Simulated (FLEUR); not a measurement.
**MnGe: which magnetic order is lowest**

Does MnGe prefer parallel or opposed moments?

Program: FLEUR MaX-R8.1. Level of theory: PBE; all-electron FLAPW, Dirac cores, scalar-relativistic bands. Results are calculated unless marked as measured.

**What experiment says.**

“Magnetic ground state and spin fluctuations in MnGe chiral magnet as studied by Muon Spin Rotation” (2016, arxiv:1602.01756) quotes from earlier work for MnGe, B20 cubic (same polycrystalline sample, earlier work, 10 K): moment (ordered moment per Mn in the helical state) 1.83 μB [Ordered moment of the long-period helix at 10 K, from earlier neutron data; the …].

This is a report of a sequence of runs, with most program output left out.

**1. The starting structure**

Symmetry: P2_13, No. 198, cubic system. The conventional cell has a = 4.725 Å, b = 4.725 Å, c = 4.725 Å, α = 90.00°, β = 90.00°, γ = 90.00°. Mn has 7 Ge at 2.41 to 2.65 Å nearest. Nearest to Ge lie 7 Mn at 2.41 to 2.65 Å. Farther neighbours are not listed.

As a file:

```
Mn Ge
1.0
     4.72500    0.00000    0.00000
     0.00000    4.72500    0.00000
     0.00000    0.00000    4.72500
Mn Ge
4 4
Direct
  0.63711 0.13711 0.36289
  0.13711 0.36289 0.63711
  0.36289 0.63711 0.13711
  0.86289 0.86289 0.86289
  0.34236 0.84236 0.65764
  0.84236 0.65764 0.34236
  0.65764 0.34236 0.84236
  0.15764 0.15764 0.15764
```

The cell comes from a database of computed structures and need not be the stable phase.

**2. Start 1: ferro ++++**

The parallel start is the test of whether parallel moments hold.

inpgen writes inp.xml from crystal.txt; cutoffs, mixing, functional, smearing and local orbitals are then set in the file. The k list default-1 (kpts.xml, not shown) is a Γ-centred 8×8×8 mesh; where the ranks do not divide the number of points, some are split in two of half the weight.

inp.xml

```
<?xml version="1.0" encoding="UTF-8" standalone="no"?>
<fleurInput fleurInputVersion="0.39">
   <comment>
      MnGe
   </comment>
   <calculationSetup>
      <cutoffs Kmax="3.69" Gmax="11.1" GmaxXC="11.1" numbands="0"/>
      <scfLoop itmax="90" minDistance="0.00002" maxIterBroyd="15" imix="Anderson" alpha="0.05" precondParam="0.0" spinf="2.0" sdNocoIR="T"/>
      <coreElectrons ctail="T" frcor="F" kcrel="0" coretail_lmax="0"/>
      <xcFunctional name="pbe" relativisticCorrections="F"/>
      <magnetism jspins="2"/>
      <soc l_soc="F" theta="0.0" phi="0.0" spav="F"/>
      <expertModes spex="0" secvar="F"/>
      <geometryOptimization l_f="F" forcealpha="1.0" forcemix="BFGS" epsdisp="0.00001" epsforce="0.00001"/>
      <ldaU l_linMix="F" mixParam="0.05" spinf="1.0"/>
   </calculationSetup>
   <cell>
      <bzIntegration valenceElectrons="116.0" mode="hist" fermiSmearingEnergy="0.00183747">
         <kPointListSelection listName="default-1"/>
         <xi:include xmlns:xi="http://www.w3.org/2001/XInclude" href="kpts.xml"> </xi:include>
      </bzIntegration>
      <xi:include xmlns:xi="http://www.w3.org/2001/XInclude" href="sym.xml"> </xi:include>
      <bulkLattice scale="1.0">
         <bravaisMatrix>
            <row-1>    8.9289617212969397     0.0000000000000000     0.0000000000000000</row-1>
            <row-2>    0.0000000000000000     8.9289617212969397     0.0000000000000000</row-2>
            <row-3>    0.0000000000000000     0.0000000000000000     8.9289617212969397</row-3>
         </bravaisMatrix>
      </bulkLattice>
   </cell>
   <atomSpecies>
      <species name="Manganese 3.501" element="Mn" atomicNumber="25">
         <mtSphere radius="2.22" gridPoints="735" logIncrement="0.016"/>
         <atomicCutoffs lmax="8" lnonsphr="6"/>
         <electronConfig flipSpins="F">
            <coreConfig>(1s1/2) (2s1/2) (2p1/2) (2p3/2)</coreConfig>
            <valenceConfig>(3s1/2) (3p1/2) (3p3/2) (4s1/2) (3d3/2) (3d5/2)</valenceConfig>
            <stateOccupation state="(3d3/2)" spinUp="1.2505" spinDown="0.7495"/>
            <stateOccupation state="(3d5/2)" spinUp="3.0" spinDown="0.0"/>
         </electronConfig>
         <energyParameters s="4" p="4" d="3" f="4"/>
         <lo type="SCLO" l="0" n="3" eDeriv="0"/>
         <lo type="SCLO" l="1" n="3" eDeriv="0"/>
      </species>
      <species name="Germanium (Ge)" element="Ge" atomicNumber="32">
         <mtSphere radius="2.22" gridPoints="735" logIncrement="0.017"/>
         <atomicCutoffs lmax="8" lnonsphr="6"/>
         <electronConfig flipSpins="F">
            <coreConfig>(1s1/2) (2s1/2) (2p1/2) (2p3/2) (3s1/2) (3p1/2) (3p3/2)</coreConfig>
            <valenceConfig>(4s1/2) (3d3/2) (3d5/2) (4p1/2) (4p3/2)</valenceConfig>
            <stateOccupation state="(4p1/2)" spinUp="0.333333" spinDown="0.333333"/>
            <stateOccupation state="(4p3/2)" spinUp="0.666667" spinDown="0.666667"/>
         </electronConfig>
         <energyParameters s="4" p="4" d="3" f="4"/>
      </species>
   </atomSpecies>
   <atomGroups>
      <atomGroup species="Manganese 3.501">
         <relPos label="                   1">-.3628881800 .1371118200 .3628881800</relPos>
         <relPos label="                   2">.1371118200 .3628881800 -.3628881800</relPos>
         <relPos label="                   3">.3628881800 -.3628881800 .1371118200</relPos>
         <relPos label="                   4">-.1371118200 -.1371118200 -.1371118200</relPos>
         <force calculate="T" relaxXYZ="TTT"/>
      </atomGroup>
      <atomGroup species="Germanium (Ge)">
         <relPos label="                   5">.3423633700 -.1576366300 -.3423633700</relPos>
         <relPos label="                   6">-.1576366300 -.3423633700 .3423633700</relPos>
         <relPos label="                   7">-.3423633700 .3423633700 -.1576366300</relPos>
         <relPos label="                   8">.1576366300 .1576366300 .1576366300</relPos>
         <force calculate="T" relaxXYZ="TTT"/>
      </atomGroup>
   </atomGroups>
   <output dos="F" band="F" slice="F">
      <bandDOS minEnergy="-.5*Htr" maxEnergy="0.5*Htr" sigma="0.015" storeEVData="T"/>
      <plotting iplot="0" polar="F">
         <plot TwoD="T" vec1="  1.0  0.0  0.0" vec2="  0.0  1.0  0.0" vec3="  0.0  0.0  1.0" zero="  0.0  0.0  0.0" file="plot"/>
      </plotting>
      <moessbauerParams electricFieldGradient="F" isomerShift="F" coreHyperfine="F" valenceHyperfine="F"/>
   </output>
</fleurInput>
```

crystal.txt

```
MnGe
&input film=F cartesian=F /
4.72500306000  0.00000000000  0.00000000000
0.00000000000  4.72500306000  0.00000000000
0.00000000000  0.00000000000  4.72500306000
1.8897261246
1.0 1.0 1.0

8
25 0.63711182000  0.13711182000  0.36288818000 : 3.501
25 0.13711182000  0.36288818000  0.63711182000 : 3.501
25 0.36288818000  0.63711182000  0.13711182000 : 3.501
25 0.86288818000  0.86288818000  0.86288818000 : 3.501
32 0.34236337000  0.84236337000  0.65763663000
32 0.84236337000  0.65763663000  0.34236337000
32 0.65763663000  0.34236337000  0.84236337000
32 0.15763663000  0.15763663000  0.15763663000

&kpt div1=8 div2=8 div3=8 gamma=T /
```

Run with:

```bash
$ OMP_NUM_THREADS=1 inpgen -f crystal.txt > inpgen.log  # inp.xml is then edited as shown
$ OMP_NUM_THREADS=1 mpirun -n 4 fleur_MPI > fleur.log
```

Elapsed: 2.9 min, on 4 MPI ranks of Intel Xeon 6975P-C (Granite Rapids), shared host; peak memory 0.41 GiB.

Spin moment in the muffin-tin sphere by atom:

| atom | spin moment in the muffin-tin sphere (μB) |
| --- | --- |
| Mn1 | 2.13 |
| Mn2 | 2.13 |
| Mn3 | 2.13 |
| Mn4 | 2.13 |
| Ge5 | -0.12 |
| Ge6 | -0.12 |
| Ge7 | -0.12 |
| Ge8 | -0.12 |

Numbers from this step:

* free energy: -354590.8035 eV
* program's band gap on this mesh (in a metal only a level spacing): 0 eV
* magnetization: 7.938 μB
* final state: ferromagnetic, with opposed induced moments

After 25 cycles the largest moment stands at 2.13 μB.

**3. Start 2: antiferro ++--**

Reversing part of the moments tests the sign of the couplings between them.

inp.xml: that of step 2 with these lines changed.

```diff
@@ -44,2 +44,15 @@
       </species>
+      <species name="Manganese -3.501" element="Mn" atomicNumber="25">
+         <mtSphere radius="2.22" gridPoints="735" logIncrement="0.016"/>
+         <atomicCutoffs lmax="8" lnonsphr="6"/>
+         <electronConfig flipSpins="F">
+            <coreConfig>(1s1/2) (2s1/2) (2p1/2) (2p3/2)</coreConfig>
+            <valenceConfig>(3s1/2) (3p1/2) (3p3/2) (4s1/2) (3d3/2) (3d5/2)</valenceConfig>
+            <stateOccupation state="(3d3/2)" spinUp="0.7495" spinDown="1.2505"/>
+            <stateOccupation state="(3d5/2)" spinUp="0.0" spinDown="3.0"/>
+         </electronConfig>
+         <energyParameters s="4" p="4" d="3" f="4"/>
+         <lo type="SCLO" l="0" n="3" eDeriv="0"/>
+         <lo type="SCLO" l="1" n="3" eDeriv="0"/>
+      </species>
       <species name="Germanium (Ge)" element="Ge" atomicNumber="32">
@@ -60,2 +73,5 @@
          <relPos label="                   2">.1371118200 .3628881800 -.3628881800</relPos>
+         <force calculate="T" relaxXYZ="TTT"/>
+      </atomGroup>
+      <atomGroup species="Manganese -3.501">
          <relPos label="                   3">.3628881800 -.3628881800 .1371118200</relPos>
@@ -67,2 +83,5 @@
          <relPos label="                   6">-.1576366300 -.3423633700 .3423633700</relPos>
+         <force calculate="T" relaxXYZ="TTT"/>
+      </atomGroup>
+      <atomGroup species="Germanium (Ge)">
          <relPos label="                   7">-.3423633700 .3423633700 -.1576366300</relPos>
```

crystal.txt: that of step 2 with these lines changed.

```diff
@@ -11,4 +11,4 @@
 25 0.13711182000  0.36288818000  0.63711182000 : 3.501
-25 0.36288818000  0.63711182000  0.13711182000 : 3.501
-25 0.86288818000  0.86288818000  0.86288818000 : 3.501
+25 0.36288818000  0.63711182000  0.13711182000 : -3.501
+25 0.86288818000  0.86288818000  0.86288818000 : -3.501
 32 0.34236337000  0.84236337000  0.65763663000
```

Wall time 14 min (4 MPI ranks); peak memory 0.97 GiB.

Spin moment in the muffin-tin sphere by atom:

| atom | spin moment in the muffin-tin sphere (μB) |
| --- | --- |
| Mn1 | 1.85 |
| Mn2 | 1.85 |
| Mn3 | -1.85 |
| Mn4 | -1.85 |
| Ge5 | 0.00 |
| Ge6 | 0.00 |
| Ge7 | 0.00 |
| Ge8 | 0.00 |

Read from the output:

```
free energy                                                       : -354590.3921 eV
program's band gap on this mesh (in a metal only a level spacing) : 1.55e-6 eV
magnetization                                                     : 0 μB
final state                                                       : antiferromagnetic
```

It lies 103 meV a seeded atom over the first start, and its largest moment is 1.85 μB against 2.13 μB.

**4. Order 3, typed as ferri +++-**

inp.xml: that of step 3 with these lines changed.

```diff
@@ -73,2 +73,3 @@
          <relPos label="                   2">.1371118200 .3628881800 -.3628881800</relPos>
+         <relPos label="                   3">.3628881800 -.3628881800 .1371118200</relPos>
          <force calculate="T" relaxXYZ="TTT"/>
@@ -76,3 +77,2 @@
       <atomGroup species="Manganese -3.501">
-         <relPos label="                   3">.3628881800 -.3628881800 .1371118200</relPos>
          <relPos label="                   4">-.1371118200 -.1371118200 -.1371118200</relPos>
@@ -83,2 +83,3 @@
          <relPos label="                   6">-.1576366300 -.3423633700 .3423633700</relPos>
+         <relPos label="                   7">-.3423633700 .3423633700 -.1576366300</relPos>
          <force calculate="T" relaxXYZ="TTT"/>
@@ -86,3 +87,2 @@
       <atomGroup species="Germanium (Ge)">
-         <relPos label="                   7">-.3423633700 .3423633700 -.1576366300</relPos>
          <relPos label="                   8">.1576366300 .1576366300 .1576366300</relPos>
```

crystal.txt: that of step 3 with these lines changed.

```diff
@@ -11,3 +11,3 @@
 25 0.13711182000  0.36288818000  0.63711182000 : 3.501
-25 0.36288818000  0.63711182000  0.13711182000 : -3.501
+25 0.36288818000  0.63711182000  0.13711182000 : 3.501
 25 0.86288818000  0.86288818000  0.86288818000 : -3.501
```

Elapsed: 19 min, on 4 MPI ranks; peak memory 0.74 GiB.

The run stopped without converging, so none of its numbers is a property of the system.

After 90 cycles the density distance stands at 1.2 me/bohr³, above the threshold of 2e-05.

**5. Run 4 (no spin polarisation)**

Without spin polarisation no moment can form, so the difference from the other runs is what forming moments gains.

inp.xml: that of step 4 with these lines changed.

```diff
@@ -10,3 +10,3 @@
       <xcFunctional name="pbe" relativisticCorrections="F"/>
-      <magnetism jspins="2"/>
+      <magnetism jspins="1"/>
       <soc l_soc="F" theta="0.0" phi="0.0" spav="F"/>
@@ -31,3 +31,3 @@
    <atomSpecies>
-      <species name="Manganese 3.501" element="Mn" atomicNumber="25">
+      <species name="Manganese (Mn)" element="Mn" atomicNumber="25">
          <mtSphere radius="2.22" gridPoints="735" logIncrement="0.016"/>
@@ -37,17 +37,4 @@
             <valenceConfig>(3s1/2) (3p1/2) (3p3/2) (4s1/2) (3d3/2) (3d5/2)</valenceConfig>
-            <stateOccupation state="(3d3/2)" spinUp="1.2505" spinDown="0.7495"/>
-            <stateOccupation state="(3d5/2)" spinUp="3.0" spinDown="0.0"/>
-         </electronConfig>
-         <energyParameters s="4" p="4" d="3" f="4"/>
-         <lo type="SCLO" l="0" n="3" eDeriv="0"/>
-         <lo type="SCLO" l="1" n="3" eDeriv="0"/>
-      </species>
-      <species name="Manganese -3.501" element="Mn" atomicNumber="25">
-         <mtSphere radius="2.22" gridPoints="735" logIncrement="0.016"/>
-         <atomicCutoffs lmax="8" lnonsphr="6"/>
-         <electronConfig flipSpins="F">
-            <coreConfig>(1s1/2) (2s1/2) (2p1/2) (2p3/2)</coreConfig>
-            <valenceConfig>(3s1/2) (3p1/2) (3p3/2) (4s1/2) (3d3/2) (3d5/2)</valenceConfig>
-            <stateOccupation state="(3d3/2)" spinUp="0.7495" spinDown="1.2505"/>
-            <stateOccupation state="(3d5/2)" spinUp="0.0" spinDown="3.0"/>
+            <stateOccupation state="(3d3/2)" spinUp="1.000000" spinDown="1.000000"/>
+            <stateOccupation state="(3d5/2)" spinUp="1.500000" spinDown="1.500000"/>
          </electronConfig>
@@ -70,3 +57,3 @@
    <atomGroups>
-      <atomGroup species="Manganese 3.501">
+      <atomGroup species="Manganese (Mn)">
          <relPos label="                   1">-.3628881800 .1371118200 .3628881800</relPos>
@@ -74,5 +61,2 @@
          <relPos label="                   3">.3628881800 -.3628881800 .1371118200</relPos>
-         <force calculate="T" relaxXYZ="TTT"/>
-      </atomGroup>
-      <atomGroup species="Manganese -3.501">
          <relPos label="                   4">-.1371118200 -.1371118200 -.1371118200</relPos>
@@ -84,5 +68,2 @@
          <relPos label="                   7">-.3423633700 .3423633700 -.1576366300</relPos>
-         <force calculate="T" relaxXYZ="TTT"/>
-      </atomGroup>
-      <atomGroup species="Germanium (Ge)">
          <relPos label="                   8">.1576366300 .1576366300 .1576366300</relPos>
```

crystal.txt: that of step 4 with these lines changed.

```diff
@@ -9,6 +9,6 @@
 8
-25 0.63711182000  0.13711182000  0.36288818000 : 3.501
-25 0.13711182000  0.36288818000  0.63711182000 : 3.501
-25 0.36288818000  0.63711182000  0.13711182000 : 3.501
-25 0.86288818000  0.86288818000  0.86288818000 : -3.501
+25 0.63711182000  0.13711182000  0.36288818000
+25 0.13711182000  0.36288818000  0.63711182000
+25 0.36288818000  0.63711182000  0.13711182000
+25 0.86288818000  0.86288818000  0.86288818000
 32 0.34236337000  0.84236337000  0.65763663000
```

The job ended after 64 s (4 MPI ranks; peak memory 0.33 GiB; 4.3 min of CPU time).

Numbers from this step:

- free energy: -354590.0471 eV
- program's band gap on this mesh (in a metal only a level spacing): 0.007358 eV
- final state: non-magnetic (no spin polarisation)

It lies 189 meV a seeded atom over the first start.

**6. The states side by side**

Free energies are divided by the number of seeded atoms.

Orders:

| start | final state | typed order kept | energy over the lowest (meV a seeded atom) | largest sphere moment (μB) | net moment (μB a primitive cell) | mesh matched | CPU time (s) |
| --- | --- | --- | --- | --- | --- | --- | --- |
| ferro ++++ | ferromagnetic, with opposed induced moments | yes | 0 | 2.126 | 7.938 | yes | 694.4 |
| antiferro ++-- | antiferromagnetic | yes | 102.8 | 1.85 | 0 | yes | 3356 |
| no spin polarisation | non-magnetic | - | 189.1 | 0 | 0 | yes | 257.1 |

**7. Outcome**

| Quantity | Value |
| --- | --- |
| lowest state found | ferromagnetic (typed ferro ++++) |
| largest site spin moment | 2.13 μB |
| next finished state | antiferromagnetic, 103 meV a seeded atom higher |
| energy gained by spin polarisation | 189 meV a seeded atom |

**Reading.** The lowest state found is ferromagnetic, reached from the start ferro ++++, with moments up to 2.13 μB. The next finished state costs 103 meV a seeded atom. 1 start gave no converged result and is missing from the ranking; a lower order may hide there. Only 4 starts were tried; other patterns of signs, canted and longer-period orders were not. With 4 seeded atoms in the first cell, sign patterns within that cell may remain untried. Computed site moments are spin alone, inside the muffin-tin sphere; measured ones also hold the orbital part and what lies outside the sphere, and fluctuations can lower them.

Calculation against experiment:

| quantity | measured | PBE |
| --- | --- | --- |
| moment (Mn) (μB) | 1.83 | 2.13 (+16.2 %) |

Measured values from arxiv:1602.01756 (2016).

**Verdict.** The moment is off by +16.2 %. No cell relaxation is part of this session.

[Logs and program files are shortened in this print: banners, set-up blocks, solver, clock and traceback lines can be left out without a mark of their own.]

[Logs are printed without paths, hosts, clocks, repeated set-up lines and the standing remarks that a program may print on its own settings, such as how far it seeks lower states.]

[Hosts, paths, dates, database ids (printed as entryN), source tags and the programs' standing remarks are cut or masked in the printed files.]

[Where a cell is said to come from a database of computed structures, the database is the Materials Project.]
